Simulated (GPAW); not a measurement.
**NaCl: convergence and level of theory in optics**

Settings are changed, step by step, from a base run on NaCl. The cell comes from an older database entry, whose edges can differ from later determinations, mostly by under a per cent.

Method: DFT, PBE, plane-wave PAW (GPAW data sets), scalar-relativistic, RPA, optical limit, in GPAW 26.7.0.

The database entry behind the starting cell differs from later determinations by our own check (an axis about 0.4 % short against later determinations), so it need not match the best structure at ambient conditions.

## 1. Starting point

Symmetry: Fm-3m, No. 225, cubic system. Conventional cell: a = 5.620 Å, b = 5.620 Å, c = 5.620 Å, α = 90.00°, β = 90.00°, γ = 90.00°. Cl has 6 Na at 2.81 Å nearest. Na has 6 Cl at 2.81 Å nearest. Farther neighbours and most contacts between anions are not listed.

Coordinates:

```
Cl Na
1.0
     0.00000    2.81000    2.81000
     2.81000    0.00000    2.81000
     2.81000    2.81000    0.00000
Cl Na
1 1
Direct
  0.50000 0.50000 0.50000
  0.00000 0.00000 0.00000
```

## 2. Ground state

The self-consistent density comes first; it also tells whether there is a gap, which decides the occupations and the need for a Drude term.

This step: DFT, PBE, plane-wave PAW (GPAW data sets), scalar-relativistic, ground state (GPAW 26.7.0).

File gs.py:

```python
from ase import Atoms
from ase.dft.bandgap import bandgap
from gpaw import GPAW, PW, FermiDirac

atoms = Atoms(['Cl', 'Na'],
              cell=[[0.000000000000, 2.810000000000, 2.810000000000],
                    [2.810000000000, 0.000000000000, 2.810000000000],
                    [2.810000000000, 2.810000000000, 0.000000000000]],
              scaled_positions=[[0.500000000000, 0.500000000000, 0.500000000000],
                                [0.000000000000, 0.000000000000, 0.000000000000]],
              pbc=[True, True, True])
atoms.calc = GPAW(mode=PW(500), xc='PBE', kpts={'size': (7, 7, 7), 'gamma': True},
                  occupations=FermiDirac(0.05), maxiter=150, txt='gs.txt')
print('energy (eV)', atoms.get_potential_energy())
print('Fermi level (eV)', atoms.calc.get_fermi_level())
print('valence electrons', atoms.calc.get_number_of_electrons())
print('gap (eV)', bandgap(atoms.calc, output=None)[0])
print('direct gap (eV)', bandgap(atoms.calc, direct=True, output=None)[0])
atoms.calc.write('gs.gpw')
```

The run is started by

```console
$ OMP_NUM_THREADS=1 python gs.py
```

Numbers of over 12 decimals in the logs are rounded to 6 here.

Output:

```text
__  _  _
 | _ |_)|_||  |
 |__||  | ||/\| - 26.7.0

Versions:
  Python: 3.12.14
  ASE:    3.29.0
  Numpy:  2.5.5
  Scipy:  1.18.1
  Libxc:  7.0.0

Input parameters:
  mode=PW(ecut=500.0),
  kpts=MonkhorstPack(size=(7, 7, 7), gamma=True),
  maxiter=150,
  occupations=Occupations(name='fermi-dirac', width=0.05, fixmagmom=False),
  xc=XC(name='PBE')

Diagonalizing LCAO Hamiltonian
Converting LCAO to pw mode

[...]
|          1 |       -21.253 |     2.000 |
|          2 |       -21.253 |     2.000 |
[...]
|          9 |        16.864 |     0.000 |
|         10 |        16.864 |     0.000 |

Gap: 5.158 eV
Transition (v -> c):
  (s=0, k=0, n=6, [0.00, 0.00, 0.00]) -> (s=0, k=0, n=7, [0.00, 0.00, 0.00])
No difference between direct/indirect transitions

--- standard output ---
energy (eV) -6.756669
Fermi level (eV) 1.589351
valence electrons 14.0
gap (eV) 5.158247
direct gap (eV) 5.158247
[key lines of the parts left out:]
Converged in 8 steps
Free energy:      -6.756669
dipole moment: (-5.240526, -5.240526, -5.240526)  # |e|*Ang
```

The job ended after 6.6 s (1 thread of Arm Neoverse V1, shared host; peak memory 0.13 GiB).

This step gave:

- energy: -6.757 eV
- Fermi energy: 1.589 eV
- gap on the k-mesh: 5.158 eV
- direct gap on the mesh: 5.158 eV
- electrons: 14

There is a gap, 5.16 eV on this mesh (points off the mesh can give less), so no carriers' term is needed.

## 3. Bands for the response

At the fixed density, many empty bands are solved on the mesh of the response, since the spectrum sums over them.

This step: DFT, PBE, plane-wave PAW (GPAW data sets), scalar-relativistic, bands at fixed density (GPAW 26.7.0).

File nscf.py:

```python
from ase.dft.bandgap import bandgap
from gpaw import GPAW, FermiDirac

calc = GPAW('gs.gpw').fixed_density(kpts={'size': (11, 11, 11), 'gamma': True}, nbands=37, convergence={'bands': 31},
                                    occupations=FermiDirac(0.001), txt='nscf.txt')
print('gap (eV)', bandgap(calc, output=None)[0])
print('direct gap (eV)', bandgap(calc, direct=True, output=None)[0])
print('top band over the Fermi level (eV)', min(calc.get_eigenvalues(kpt=k)[30] for k in range(len(calc.get_ibz_k_points()))) - calc.get_fermi_level())
calc.write('full.gpw', mode='all')
```

The run is started by

```console
$ OMP_NUM_THREADS=1 python nscf.py
```

Output:

```text
Diagonalizing LCAO Hamiltonian
Converting LCAO to pw mode
convergence criteria:
- Maximum integral of absolute [eigenst]ate change: 4e-08 eV^2 / valence electron
maximum number of iterations: 150

SCF iterations
|iter     |      energy | eigst |  dens |
|iter:   1||             | +3.49 |       |
|iter:   2||             | +1.89 |       |
|iter:   3||             | +0.17 |       |
[...]
|iter:   9||             | -6.57 |       |
|iter:  10||             | -7.16 |       |
|iter:  11||             | -7.66c|       |
SCF steps: 11
  __  _  _
 | _ |_)|_||  |
 |__||  | ||/\| - 26.7.0

Versions:
  Python: 3.12.14
  ASE:    3.29.0
  Numpy:  2.5.5
  Scipy:  1.18.1
  Libxc:  7.0.0

Input parameters:
  mode=PW(ecut=500.0),
  convergence={'bands': 31},
  gpts=array([21, 21, 21]),
  kpts=MonkhorstPack(size=(11, 11, 11), gamma=True),
  maxiter=150,
  nbands=37,
  occupations=Occupations(name='fermi-dirac', width=0.001, fixmagmom=False),
  parallel={},
  xc=XC(name='PBE')

--- standard output ---
gap (eV) 5.158247
direct gap (eV) 5.158247
top band over the Fermi level (eV) 32.008863
```

Wall time 53 s (1 thread); peak memory 0.19 GiB.

## 4. Dielectric function, RPA

Local fields let the induced charge screen the field inside the cell, which as a rule lowers ε, most along directions where the density is uneven.

This step: DFT, PBE, plane-wave PAW (GPAW data sets), scalar-relativistic, RPA, optical limit (GPAW 26.7.0).

File df.py:

```python
from gpaw.response.df import DielectricFunction

df = DielectricFunction('full.gpw', frequencies={'type': 'nonlinear', 'domega0': 0.03, 'omega2': 8},
                        ecut=60,
                        eta=0.1,
                        nbands=31,
                        txt='df.txt')
for direction in ['x']:
    df.get_dielectric_function(xc='RPA', direction=direction, filename=f'df_{direction}.csv')
```

The run is started by

```console
$ OMP_NUM_THREADS=1 python df.py
```

Output:

```text
Using integrator: PointIntegrator
NonLinearFrequencyDescriptor(from 0.000 to 59.487 eV, 487 points)
Nonperiodic BCs:  [False False False]
Using integrator: PointIntegrator
NonLinearFrequencyDescriptor(from 0.000 to 59.487 eV, 487 points)
Nonperiodic BCs:  [False False False]

Calculating chi0 body with:
    Ground state adapter containing:
    Number of spins: 1
    Number of kpoints: 1331
    Number of irreducible kpoints: 56
    Number of completely occupied states: 7
    Number of partially occupied states: 7

    Linear response parametrization:
    q_c: [0.0, 0.0, 0.0]
[...]
Calculating chi0 optical extensions with:
    Ground state adapter containing:
    Number of spins: 1
    Number of kpoints: 1331
    Number of irreducible kpoints: 56
    Number of completely occupied states: 7
    Number of partially occupied states: 7

    Linear response parametrization:
    Number of frequency points: 487
    Planewave cutoff: 60.0
    Number of bands: 31
    Number of planewaves: 59
    Broadening (eta): 0.1
Integrating chi0 head and wings.

Symmetries of q_c:
    Direct symmetries (Uq -> q): 48
    Indirect symmetries (TUq -> q): 0
In total 48 allowed symmetries.

56 groups of equivalent kpoints. 95.792637% reduction.

Integral kind: spectral function wings
```

The job ended after 8.8 s (1 thread; peak memory 0.27 GiB).

Numbers from this step:

* electronic dielectric constant ε∞, mean over x, y and z (by symmetry where fewer were run): 2.318
* main peak of Im epsilon, first axis: 8.848 eV

The Im ε, E ∥ x has structure finer than the step of the table below, so its rows give means over 0.5 eV, whole bins alone (the curve runs from 0 to 21.9 eV). Peaks (eV: height): 6.18: 1.12, 6.93: 1.36, 8.52: 3.08, 8.83: 3.44, 11.48: 2.53.

Values under the direct gap are tails of Lorentzian lines. The Im ε, E ∥ x by photon energy; means over each step:

```
photon energy (eV)  Im ε, E ∥ x
               0.5      0.00143
               1.0      0.00293
               1.5      0.00458
               2.0      0.00648
               2.5      0.00879
               3.0       0.0118
               3.5       0.0159
               4.0       0.0225
               4.5       0.0355
               5.0        0.103
               5.5        0.434
               6.0        0.710
               6.5        0.752
               7.0         1.10
               7.5         1.79
               8.0         2.26
               8.5         2.88
               9.0         2.86
               9.5         1.83
              10.0         1.63
              10.5         1.81
              11.0         2.13
              11.5         2.38
              12.0         2.03
              12.5         1.71
              13.0         1.40
              13.5         1.44
              14.0         1.37
              14.5        0.905
              15.0         1.04
              15.5        0.636
              16.0        0.783
              16.5        0.674
              17.0        0.592
              17.5        0.620
              18.0        0.579
              18.5        0.670
              19.0        0.726
              19.5        0.524
              20.0        0.556
              20.5        0.531
              21.0        0.546
              21.5        0.509
```

## 5. ALDA kernel

The adiabatic LDA kernel adds short-range exchange and correlation to the response; in crystals it binds no excitons.

This step: DFT, PBE, plane-wave PAW (GPAW data sets), scalar-relativistic, linear-response TDDFT with the ALDA kernel, optical limit (GPAW 26.7.0).

Changes to df.py since step 4:

```diff
@@ -8,2 +8,2 @@
 for direction in ['x']:
-    df.get_dielectric_function(xc='RPA', direction=direction, filename=f'df_{direction}.csv')
+    df.get_dielectric_function(xc='ALDA', direction=direction, filename=f'df_{direction}.csv')
```

The run is started by

```console
$ OMP_NUM_THREADS=1 python df.py
```

Output:

```text
Using integrator: PointIntegrator
NonLinearFrequencyDescriptor(from 0.000 to 59.487 eV, 487 points)
Nonperiodic BCs:  [False False False]
Using integrator: PointIntegrator
NonLinearFrequencyDescriptor(from 0.000 to 59.487 eV, 487 points)
Nonperiodic BCs:  [False False False]

Calculating chi0 body with:
    Ground state adapter containing:
    Number of spins: 1
    Number of kpoints: 1331
    Number of irreducible kpoints: 56
    Number of completely occupied states: 7
    Number of partially occupied states: 7

    Linear response parametrization:
    q_c: [0.0, 0.0, 0.0]
[...]
Calculating chi0 optical extensions with:
    Ground state adapter containing:
    Number of spins: 1
    Number of kpoints: 1331
    Number of irreducible kpoints: 56
    Number of completely occupied states: 7
    Number of partially occupied states: 7

    Linear response parametrization:
    Number of frequency points: 487
    Planewave cutoff: 60.0
    Number of bands: 31
    Number of planewaves: 59
    Broadening (eta): 0.1
Integrating chi0 head and wings.

Symmetries of q_c:
    Direct symmetries (Uq -> q): 48
    Indirect symmetries (TUq -> q): 0
In total 48 allowed symmetries.

56 groups of equivalent kpoints. 95.792637% reduction.

Integral kind: spectral function wings
```

Elapsed: 10 s, on 1 thread; peak memory 0.44 GiB.

This step gave:

| Property | Result |
| --- | --- |
| electronic dielectric constant ε∞, mean over x, y and z (by symmetry where fewer were run) | 2.452 |
| main peak of Im epsilon, first axis | 8.427 eV |

The Im ε has structure finer than the step of the table below, so its rows give means over 0.5 eV, whole bins alone (the curve runs from 0 to 21.9 eV). Peaks (eV: height): base run 6.18: 1.12, 6.93: 1.36, 8.52: 3.08, 8.83: 3.44, 11.48: 2.53; ALDA kernel 6.18: 1.47, 6.93: 1.80, 8.45: 3.39, 8.83: 3.38, 11.48: 2.67.

The runs together. Table of Im ε by photon energy; means over each step:

```
photon energy (eV)  base run  ALDA kernel
               0.5   0.00143      0.00170
               1.0   0.00293      0.00348
               1.5   0.00458      0.00545
               2.0   0.00648      0.00773
               2.5   0.00879       0.0105
               3.0    0.0118       0.0142
               3.5    0.0159       0.0194
               4.0    0.0225       0.0276
               4.5    0.0355       0.0442
               5.0     0.103        0.131
               5.5     0.434        0.559
               6.0     0.710        0.941
               6.5     0.752         1.05
               7.0      1.10         1.50
               7.5      1.79         2.55
               8.0      2.26         2.84
               8.5      2.88         3.17
               9.0      2.86         2.70
               9.5      1.83         1.81
              10.0      1.63         1.73
              10.5      1.81         2.03
              11.0      2.13         2.37
              11.5      2.38         2.52
              12.0      2.03         2.17
              12.5      1.71         1.86
              13.0      1.40         1.56
              13.5      1.44         1.54
              14.0      1.37         1.21
              14.5     0.905        0.860
              15.0      1.04         1.03
              15.5     0.636        0.620
              16.0     0.783        0.808
              16.5     0.674        0.654
              17.0     0.592        0.609
              17.5     0.620        0.625
              18.0     0.579        0.603
              18.5     0.670        0.732
              19.0     0.726        0.641
              19.5     0.524        0.479
              20.0     0.556        0.525
              20.5     0.531        0.462
              21.0     0.546        0.479
              21.5     0.509        0.434
```

ε∞ goes from 2.32 to 2.45 and the main peak goes from 8.85 to 8.43 eV, at about the same cost with the bands' step included (this step alone took 10 s, against 8.8 s).

## 6. Results

| Quantity | Value |
| --- | --- |
| electronic dielectric constant ε∞, mean over x, y and z (by symmetry where fewer were run) (RPA) | 2.32 |
| main peak of Im epsilon, first axis | 8.85 eV |

ε∞ moves in “ALDA kernel” (+6 %). On the mesh the gap is 5.16 eV and the least direct gap 5.16 eV. In the base spectrum excitons and phonon-assisted transitions are missing; PBE gaps are as a rule too small, which pulls the onset down and ε∞ up. The sum runs over mesh points, so small or evenly spaced maxima can still be ripples of the mesh.

[Machine, clock and banner lines and Python warnings are left out of the logs.]

[Logs are printed without paths, hosts, clocks, repeated set-up lines and the standing remarks that a program may print on its own settings, such as how far it seeks lower states.]

[Hosts, paths, dates, database ids (printed as entryN), source tags and the programs' standing remarks are cut or masked in the printed files.]
